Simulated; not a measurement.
# Simulated XPS, UPS and emission spectra of PtAs2

What would valence photoemission of PtAs2 look like, and what sets its shape?

Program: an electronic-structure code. Level of theory: DFT, PBEsol, plane-wave PAW, default files, scalar-relativistic, in the first sound run; inputs show where later runs differ. Results are calculated unless marked as measured.

Most raw output is cut from this account.

### Step 1. The starting structure

It takes space group Pa-3 (No. 205, cubic). The conventional cell has a = 5.966 Å, b = 5.966 Å, c = 5.966 Å, α = 90.00°, β = 90.00°, γ = 90.00°. Nearest to Pt lie 6 As at 2.49 Å. As has 1 As at 2.42 Å and 3 Pt at 2.49 Å nearest. Farther neighbours are not listed.

As a file:

```cif
data_structure
_symmetry_space_group_name_H-M 'Pa-3'
_symmetry_Int_Tables_number 205
_cell_length_a 5.9665
_cell_length_b 5.9665
_cell_length_c 5.9665
_cell_angle_alpha 90.000
_cell_angle_beta 90.000
_cell_angle_gamma 90.000
_cell_volume 212.40
loop_
_atom_site_label
_atom_site_type_symbol
_atom_site_symmetry_multiplicity
_atom_site_Wyckoff_symbol
_atom_site_fract_x
_atom_site_fract_y
_atom_site_fract_z
_atom_site_occupancy
Pt1 Pt 4 a 0.00000 0.50000 0.50000 1
As1 As 8 c 0.38300 0.11700 0.88300 1
```

### Step 2. The base run

The base run gives the projected DOS, from which the spectra are built. The DOS is taken on a denser mesh than the density.

input.yaml

```yaml
crystal:
  lattice:
    - [5.9665, 0.0, 0.0]
    - [0.0, 5.9665, 0.0]
    - [0.0, 0.0, 5.9665]
  atoms:
    - { symbol: Pt, position: [0.0, 0.5, 0.5] }
    - { symbol: Pt, position: [0.5, 0.5, 0.0] }
    - { symbol: Pt, position: [0.5, 0.0, 0.5] }
    - { symbol: Pt, position: [0.0, 0.0, 0.0] }
    - { symbol: As, position: [0.383, 0.117, 0.883] }
    - { symbol: As, position: [0.117, 0.883, 0.383] }
    - { symbol: As, position: [0.883, 0.383, 0.117] }
    - { symbol: As, position: [0.617, 0.617, 0.617] }
    - { symbol: As, position: [0.617, 0.883, 0.117] }
    - { symbol: As, position: [0.883, 0.117, 0.617] }
    - { symbol: As, position: [0.117, 0.617, 0.883] }
    - { symbol: As, position: [0.383, 0.383, 0.383] }
kpoints:
  mp_grid: { grid: [6, 6, 6] }
  band_path:
    path:
      - [[0.0, 0.0, 0.0], [0.0, 0.5, 0.0], [0.5, 0.5, 0.0], [0.0, 0.0, 0.0], [0.5, 0.5, 0.5], [0.0, 0.5, 0.0]]
      - [[0.5, 0.5, 0.5], [0.5, 0.5, 0.0], [0.5, 0.0, 0.0]]
    npoints: 12
scf:
  occupations: { method: fermi_dirac, width: 0.05 }
  n_extra_bands: 28
hamiltonian:
  xc: pbesol
  pseudopotentials: { kind: paw }
output:
  forces: true
  stress: true
  dos:
    projected: true
    de: 0.05
    e_range: [-36, 12]
    nscf_kmesh: { grid: [10, 10, 10] }
  fatbands: true
```

Launch:

```console
> dft run input.yaml --threads 4 --pin off --max-ram 8192MiB --backend cpu --events-out ev --progress --plain --runs-dir out
```

It took 20 s on 4 threads of AMD EPYC 9B45 (Zen 5), shared host; peak memory 1.6 GiB.

Numbers from this step:

```
free energy                                    : -88046.0553 eV
energy at zero smearing                        : -88046.0546 eV
smearing term TS                               : 0.001279 eV
Fermi energy                                   : 15.34 eV
symmetry operations                            : 24
pressure                                       : 1.124 GPa
gap on the k-mesh                              : 0.2987 eV
zero of energy                                 : valence-band maximum
share of occupied states in no projected shell : 0.0057 of the occupied states in the window
gap on the path                                : 0.2576 eV
least direct gap on the path                   : 1.025 eV
valence top on path                            : 0.041 eV
```

Electronic bands along the path, in eV, zero at the valence-band maximum; v1 is the highest filled band, c1 the lowest empty one:

```tsv
point	v4	v3	v2	v1	c1	c2	c3	c4
Γ	-2.47	-0.99	-0.99	-0.99	0.68	0.68	0.68	1.55
halfway	-1.67	-1.21	-0.97	-0.20	0.83	0.83	0.87	1.96
X	-1.25	-1.25	-0.84	-0.84	1.49	1.49	1.67	1.67
halfway	-0.97	-0.97	-0.69	-0.69	1.43	1.43	1.55	1.55
M	-0.59	-0.59	-0.59	-0.59	1.99	1.99	1.99	1.99
halfway	-1.71	-1.19	-0.82	-0.29	0.89	1.09	1.38	2.31
Γ	-2.47	-0.99	-0.99	-0.99	0.68	0.68	0.68	1.55
halfway	-1.77	-1.13	-0.66	-0.66	0.93	1.76	1.76	2.19
R	-0.75	-0.75	-0.75	-0.75	0.30	0.30	0.30	0.30
halfway	-1.35	-1.35	-0.71	-0.71	1.29	1.29	2.08	2.08
X	-1.25	-1.25	-0.84	-0.84	1.49	1.49	1.67	1.67
jump to R	-0.75	-0.75	-0.75	-0.75	0.30	0.30	0.30	0.30
halfway	-0.73	-0.73	-0.73	-0.73	1.21	1.21	1.21	1.21
M	-0.59	-0.59	-0.59	-0.59	1.99	1.99	1.99	1.99
halfway	-1.19	-1.19	-0.77	-0.77	1.40	1.40	1.99	1.99
X1	-1.25	-1.25	-0.84	-0.84	1.49	1.49	1.67	1.67
```

Of the projections kept (Pt s, Pt d, As s, As p, not projected), the largest for each band there; the rest of the weight can lie on other orbitals:

```tsv
point	v4	v3	v2	v1	c1	c2	c3	c4
Γ	Pt d 0.74	As p 0.92	As p 0.92	As p 0.92	Pt d 0.45	Pt d 0.45	Pt d 0.45	As p 0.85
X	As p 0.62	As p 0.62	As p 0.78	As p 0.78	As p 0.57	As p 0.57	As p 0.62	As p 0.62
M	As p 0.77	As p 0.77	As p 0.77	As p 0.77	As p 0.58	As p 0.58	As p 0.58	As p 0.58
Γ	Pt d 0.74	As p 0.92	As p 0.92	As p 0.92	Pt d 0.45	Pt d 0.45	Pt d 0.45	As p 0.85
R	As p 0.92	As p 0.92	As p 0.92	As p 0.92	Pt d 0.49	Pt d 0.49	Pt d 0.49	Pt d 0.49
X	As p 0.62	As p 0.62	As p 0.78	As p 0.78	As p 0.57	As p 0.57	As p 0.62	As p 0.62
```

The DOS has structure finer than the step of the table below, so its rows give means over 2 eV, whole bins alone (the curve runs from -35.8 to 9.01 eV). Peaks (eV: height): total -35.7: 560; Pt 5d -5.8: 9.83, -4.1: 12.1, -3.5: 29.0, -2.1: 5.39; As 4p -6.5: 8.98, -5.8: 7.98, -0.9: 8.03, 3.9: 9.19; As 4s -12.2: 9.88, -10.1: 9.38; Pt 6s -10.5: 0.751, -6.5: 1.48, -5.8: 0.739, 6.1: 3.01.

* holds the states left over by the projection beside any projected weight of its own. Table of DOS by E, zero at the valence-band maximum; means over each step; values in states/eV/cell:

```tsv
E (eV)	total	Pt 5d	As 4p	As 4s	Pt 6s	Pt 6p*	As 3d
-16	0	0	0	0	0	0	0
-14	1.00	0.00949	0.100	0.664	0.227	0.00159	0
-12	3.02	0.211	0.346	2.29	0.156	0.00746	0
-10	3.96	0.474	0.417	2.81	0.237	0.0239	6.7e-4
-8	0.0177	6.3e-4	9.1e-4	0.0157	2.7e-4	2.2e-4	0
-6	8.78	4.10	4.01	0.184	0.441	0.0445	0.00252
-4	13.4	9.90	2.58	0.444	0.365	0.127	0.00477
-2	7.61	2.67	4.28	0.327	0.105	0.224	0.00216
0	2.90	0.466	2.07	0.192	0.0308	0.139	0
2	5.39	1.25	3.23	0.515	0.104	0.284	0.00119
4	5.81	0.637	4.23	0.244	0.179	0.516	0.00145
6	4.23	0.0717	1.21	0.150	1.19	1.61	9.5e-4
8	6.49	0.0578	0.478	0.0447	0.310	5.60	0
```

Sums over each group's atoms; a table of it gives point samples, which can step over narrow peaks. Table of DOS of the group by E, zero at the valence-band maximum; values in states/eV:

```tsv
E (eV)	Pt1: Pt 5d	As5: As 4p	As5: As 4s	Pt1: Pt 6s	As5: As 3d
-16	0	0	0	0	0
-14	0.00209	0.0584	0.625	0.299	0
-12	0.346	0.340	2.73	0.0425	4.5e-4
-10	0.611	0.529	4.09	0.201	8.6e-4
-8	0	0	0	0	0
-6	4.64	5.15	0.193	0.451	0.00272
-4	10.9	2.25	0.348	0.366	0.00582
-2	3.84	6.48	0.444	0.108	0.00330
0	0.0171	0.242	0.00679	0.00174	0
2	1.17	3.41	0.452	0.0890	0.00134
4	1.03	7.41	0.429	0.392	0.00260
6	0.117	2.22	0.292	2.49	0.00193
8	0.0565	0.426	0.0483	0.301	0
```

Simulated valence spectra by photon energy, shown to 13 eV, since a deeper line would dwarf them at some energies; the 100 % can be that line's tail at the edge; this run's widths, added to any smearing of the DOS itself: Gaussian 0.3 eV, Lorentzian 0.2 eV plus 0.03 an eV of depth. Intensity against binding energy, zero at the valence-band maximum; values in % of the maximum within 13 eV:

```tsv
binding energy (eV)	21.2 eV	150 eV	1486.7 eV	5950 eV	9251.7 eV
-1.0	1.29	2.35	0.947	0.822	0.844
-0.5	2.08	2.95	1.35	1.17	1.20
0.0	6.64	5.95	3.23	2.64	2.69
0.5	25.9	18.5	11.1	8.81	8.97
1.0	43.0	30.6	19.8	16.2	16.4
1.5	37.2	28.8	20.1	17.5	17.8
2.0	55.5	45.5	35.1	32.1	32.5
2.5	37.5	34.4	28.5	27.3	27.7
3.0	66.7	65.5	59.2	58.6	59.5
3.5	98.5	98.7	98.5	98.5	98.5
4.0	81.4	80.1	77.2	76.7	77.0
4.5	66.4	63.8	57.5	56.6	57.3
5.0	45.0	42.6	36.9	36.0	36.6
5.5	60.4	53.7	47.7	45.6	45.7
6.0	63.0	53.6	44.8	42.2	42.8
6.5	44.1	37.5	28.7	26.9	28.0
7.0	10.8	11.5	7.65	7.28	7.65
7.5	4.13	6.45	3.42	3.35	3.62
8.0	2.48	5.59	2.46	2.53	2.88
8.5	1.87	6.11	2.38	2.68	3.26
9.0	1.87	8.96	3.41	4.32	5.59
9.5	2.90	16.8	6.70	9.14	12.2
10.0	7.18	43.5	18.3	25.8	34.6
10.5	8.50	48.3	20.7	29.0	39.0
11.0	3.46	21.3	8.60	11.8	15.9
11.5	-	15.2	5.61	7.72	10.4
12.0	-	34.1	13.4	19.1	26.0
12.5	-	40.5	15.7	22.8	31.4
```

Maxima picked by a test of local sharpness, so broad peaks and shoulders can be missing; peaks within 0.45 eV of a curve's cut are left out. Valence peaks, by row:

```tsv
photon energy (eV)	binding energy (eV)	height (% of the maximum within 13 eV)	main shell	its share (%)
21.2	10.31	9.381	Pt 5d	53.3
21.2	5.761	69.39	Pt 5d	55.96
21.2	3.561	100	Pt 5d	86.86
21.2	2.011	55.77	As 4p	59.77
21.2	1.011	43.28	As 4p	80.49
150	12.31	44.87	As 4s	82.49
150	10.26	54.92	As 4s	80.85
150	5.761	60.05	Pt 5d	64.3
150	3.561	100	Pt 5d	86.35
150	2.011	45.76	Pt 5d	48.16
150	1.061	30.84	As 4p	59.79
1487	12.26	17.7	As 4s	76.29
1487	10.31	23.44	As 4s	68.88
1487	5.711	52.63	Pt 5d	81.18
1487	3.561	100	Pt 5d	94.24
1487	2.061	35.44	Pt 5d	69.13
1487	1.061	20.12	As 4p	49.29
5950	12.26	25.54	As 4s	84.63
5950	10.26	33.04	As 4s	78.54
5950	5.711	50.09	Pt 5d	85.45
5950	3.561	100	Pt 5d	94.41
5950	2.061	32.55	Pt 5d	75.42
5950	1.111	16.62	Pt 5d	55.82
9252	12.31	34.94	As 4s	87.94
9252	10.26	44.41	As 4s	82.99
9252	5.711	50.27	Pt 5d	83.74
9252	3.561	100	Pt 5d	92.86
9252	2.061	32.91	Pt 5d	73.36
9252	1.111	16.83	Pt 5d	54.25
```

The intensity has structure finer than the step of the table below, so its rows give means over 2 eV, whole bins alone (the curve runs from -35.8 to 1.41 eV). Peaks (eV: height): Pt L-beta5 -4.0: 100.0; As K-beta valence -1.8: 100.0; As L3-N1 -12.4: 91.1, -10.4: 99.8.

Shapes are the site's partial DOS without matrix elements, which overweights lines from ligand s bands. Table of intensity by emission energy less the core level's binding energy, zero at the valence-band maximum; means over each step; values in % of the unpolarised maximum:

```tsv
emission energy less the core level's binding energy (eV)	Pt L-beta5	As K-beta valence	As L3-N1
-34	1.06	0.403	0.217
-32	1.20	0.441	0.254
-30	1.39	0.508	0.311
-28	1.63	0.600	0.390
-26	1.95	0.722	0.506
-24	2.38	0.890	0.683
-22	2.96	1.13	0.977
-20	3.81	1.50	1.53
-18	5.09	2.13	2.77
-16	7.19	3.51	7.16
-14	10.9	7.68	37.6
-12	16.9	13.3	81.1
-10	26.5	17.3	77.7
-8	45.2	32.7	16.4
-6	77.4	80.3	11.5
-4	97.7	85.1	16.1
-2	76.2	95.8	12.9
0	42.3	57.4	4.44
```

Window up to 9.0 eV. Shell moments, by row:

```tsv
element	shell	occupied states an atom	centre of occupied part (eV)	rms width of occupied part (eV)	centre up to the window's top (eV)	rms width up to the window's top (eV)
Pt	6s	0.7778	-7.714	4.11	-0.3863	7.44
Pt	6p*	0.2756	-3.034	3.164	6.696	3.066
Pt	5d	8.796	-4.313	1.951	-3.523	2.918
As	4s	1.699	-10.28	3.134	-8.456	5.471
As	4p	3.375	-3.992	2.882	-0.818	4.531
As	3d	9.998	-35.72	0.5196	-35.72	0.6539
```

Shapes are the site's partial DOS without matrix elements, which overweights lines from ligand s bands. Emission peaks, by row:

```tsv
line	energy (eV)	height (%)
Pt L-beta5	-3.961	100
As K-beta valence	-5.461	88.79
As K-beta valence	-1.761	100
As L3-N1	-12.36	91.15
As L3-N1	-10.36	100
```

The spectra weight each projected shell by its atomic cross section (Dirac–Hartree–Slater) and angular factor, for linear light with the analyser at 10° from the polarisation. Broadening, on top of any smearing of the DOS itself: a Gaussian of 0.3 eV and a Lorentzian of 0.2 eV plus 0.03 times the binding energy (full widths), Fermi edge at 300 K. Curves are cut 10 eV under the photon energy, above any shell that the free atom's threshold puts out of reach, or at the lower edge of the window: 11.2 eV at 21.2 eV, 35.8 eV at 150 eV, 35.8 eV at 1486.7 eV, 35.8 eV at 5950 eV and 35.8 eV at 9251.7 eV. A star in tables and legends marks shells that hold the states left over by the projection (0.6 % of the filled ones), a stand-in for orbitals that the files don't project on. Dipole terms alone, which is rough above 3 keV; no background, satellites or final-state effects.

Share of each shell in the spectrum's area (%), by photon energy:

```tsv
shell	21.2 eV	150 eV	1486.7 eV	5950 eV	9251.7 eV
Pt 6s	0.1	0.1	0.5	2.0	3.3
Pt 5d	57.1	4.7	38.1	61.8	58.0
As 4s	0.0	2.8	7.8	20.2	27.4
As 4p	42.5	1.9	7.7	7.2	6.3
As 3d	0.0	90.5	45.9	8.7	4.8
```

### Step 3. With spin–orbit coupling

This step: DFT, PBEsol, plane-wave PAW, default files, with spin-orbit coupling.

Spin–orbit coupling splits and shifts levels of heavy atoms, so the bands are solved again with spinors.

input.yaml, as its differences from that of step 2:

```diff
@@ -27,6 +27,6 @@
   occupations: { method: fermi_dirac, width: 0.05 }
-  n_extra_bands: 28
+  n_extra_bands: 56
 hamiltonian:
   xc: pbesol
-  pseudopotentials: { kind: paw }
+  pseudopotentials: { kind: paw_fr }
 output:
@@ -39,2 +39,6 @@
     nscf_kmesh: { grid: [10, 10, 10] }
+    method: { smearing: { sigma: 0.08, scheme: gaussian } }
   fatbands: true
+magnetization:
+  noncollinear: true
+  spin_orbit: true
```

It took 6.5 min on 4 threads; peak memory 5.9 GiB.

Numbers from this step:

| Item | Value |
| --- | --- |
| free energy | -88182.7769 eV |
| energy at zero smearing | -88182.7764 eV |
| smearing term TS | 9.91e-4 eV |
| Fermi energy | 15.35 eV |
| pressure | 0.9166 GPa |
| gap on the k-mesh | 0.3156 eV |
| share of occupied states in no projected shell | 0.0075 of the occupied states in the window |
| gap on the path | 0.2767 eV |
| least direct gap on the path | 0.9734 eV |
| valence top on path | 0.0389 eV |

The electronic bands at the labelled points (eV, zero at the valence-band maximum; v1 is the highest filled band, c1 the lowest empty one):

```tsv
point	v4	v3	v2	v1	c1	c2	c3	c4
Γ	-0.82	-0.82	-0.82	-0.82	0.71	0.71	0.71	0.71
halfway	-0.88	-0.88	-0.17	-0.17	0.82	0.82	0.92	0.92
X	-0.80	-0.80	-0.80	-0.80	1.51	1.51	1.51	1.51
halfway	-0.65	-0.65	-0.65	-0.65	1.46	1.46	1.46	1.46
M	-0.53	-0.53	-0.53	-0.53	1.95	1.95	1.95	1.95
halfway	-0.74	-0.74	-0.28	-0.28	0.93	0.93	1.15	1.15
Γ	-0.82	-0.82	-0.82	-0.82	0.71	0.71	0.71	0.71
halfway	-0.66	-0.66	-0.57	-0.57	0.99	0.99	1.78	1.78
R	-0.66	-0.66	-0.66	-0.66	0.32	0.32	0.32	0.32
halfway	-0.67	-0.67	-0.66	-0.66	1.32	1.32	1.35	1.35
X	-0.80	-0.80	-0.80	-0.80	1.51	1.51	1.51	1.51
jump to R	-0.66	-0.66	-0.66	-0.66	0.32	0.32	0.32	0.32
halfway	-0.69	-0.69	-0.65	-0.65	1.19	1.19	1.21	1.21
M	-0.53	-0.53	-0.53	-0.53	1.95	1.95	1.95	1.95
halfway	-0.74	-0.74	-0.70	-0.70	1.38	1.38	1.49	1.49
X1	-0.80	-0.80	-0.80	-0.80	1.51	1.51	1.51	1.51
```

Of the projections kept (Pt s, Pt d, As s, As p, not projected), the largest for each band there; the rest of the weight can lie on other orbitals:

```tsv
point	v4	v3	v2	v1	c1	c2	c3	c4
Γ	As p 0.92	As p 0.92	As p 0.92	As p 0.92	Pt d 0.45	Pt d 0.45	Pt d 0.45	Pt d 0.45
X	As p 0.77	As p 0.77	As p 0.77	As p 0.77	As p 0.56	As p 0.56	As p 0.56	As p 0.56
M	As p 0.77	As p 0.77	As p 0.77	As p 0.77	As p 0.60	As p 0.60	As p 0.60	As p 0.60
Γ	As p 0.92	As p 0.92	As p 0.92	As p 0.92	Pt d 0.45	Pt d 0.45	Pt d 0.45	Pt d 0.45
R	As p 0.92	As p 0.92	As p 0.92	As p 0.92	Pt d 0.50	Pt d 0.50	Pt d 0.50	Pt d 0.50
X	As p 0.77	As p 0.77	As p 0.77	As p 0.77	As p 0.56	As p 0.56	As p 0.56	As p 0.56
```

Side by side:

```tsv
quantity	this run	base run	difference
gap on the path (eV)	0.2767	0.2576	0.0191
least direct gap on the path (eV)	0.9734	1.0246	-0.0512
gap on the k-mesh (eV)	0.31560	0.29866	0.0169
```

The two runs differ clearly in the least direct gap on the path: 0.973 eV against 1.02 eV.

### Step 4. With LDA

This step: DFT, LDA, plane-wave PAW, default files, scalar-relativistic.

The run is repeated with LDA on the same cell, to see how much the levels hang on the functional.

input.yaml, as its differences from that of step 3:

```diff
@@ -27,6 +27,6 @@
   occupations: { method: fermi_dirac, width: 0.05 }
-  n_extra_bands: 56
+  n_extra_bands: 28
 hamiltonian:
-  xc: pbesol
-  pseudopotentials: { kind: paw_fr }
+  xc: lda
+  pseudopotentials: { kind: paw }
 output:
@@ -39,6 +39,2 @@
     nscf_kmesh: { grid: [10, 10, 10] }
-    method: { smearing: { sigma: 0.08, scheme: gaussian } }
   fatbands: true
-magnetization:
-  noncollinear: true
-  spin_orbit: true
```

It took 20 s on 4 threads; peak memory 1.5 GiB; 78 s of CPU time.

Numbers from this step:

```yaml
free_energy: -87176.1001 eV
energy_at_zero_smearing: -87176.0992 eV
smearing_term_ts: 0.001768 eV
fermi_energy: 15.13 eV
pressure: -1.840 GPa
gap_on_the_k_mesh: 0.2512 eV
share_of_occupied_states_in_no_projected_shell: 0.0059 of the occupied states in the window
gap_on_the_path: 0.2073 eV
least_direct_gap_on_the_path: 0.9878 eV
valence_top_on_path: 0.0439 eV
```

(Part 1 of 2 ends here.)

[Logs are printed without paths, hosts, clocks, repeated set-up lines and the standing remarks that a program may print on its own settings, such as how far it seeks lower states.]

[Hosts, paths, dates, database ids (printed as entryN), source tags and the programs' standing remarks are cut or masked in the printed files.]

[Maps of the electrostatic potential energy from the program leave out the sawtooth potential of an applied field or a dipole correction, so their vacuum need not be flat; work functions include it.]

[Peak lists hold at most the 14 tallest peaks of each spectrum; further lines can be left out.]
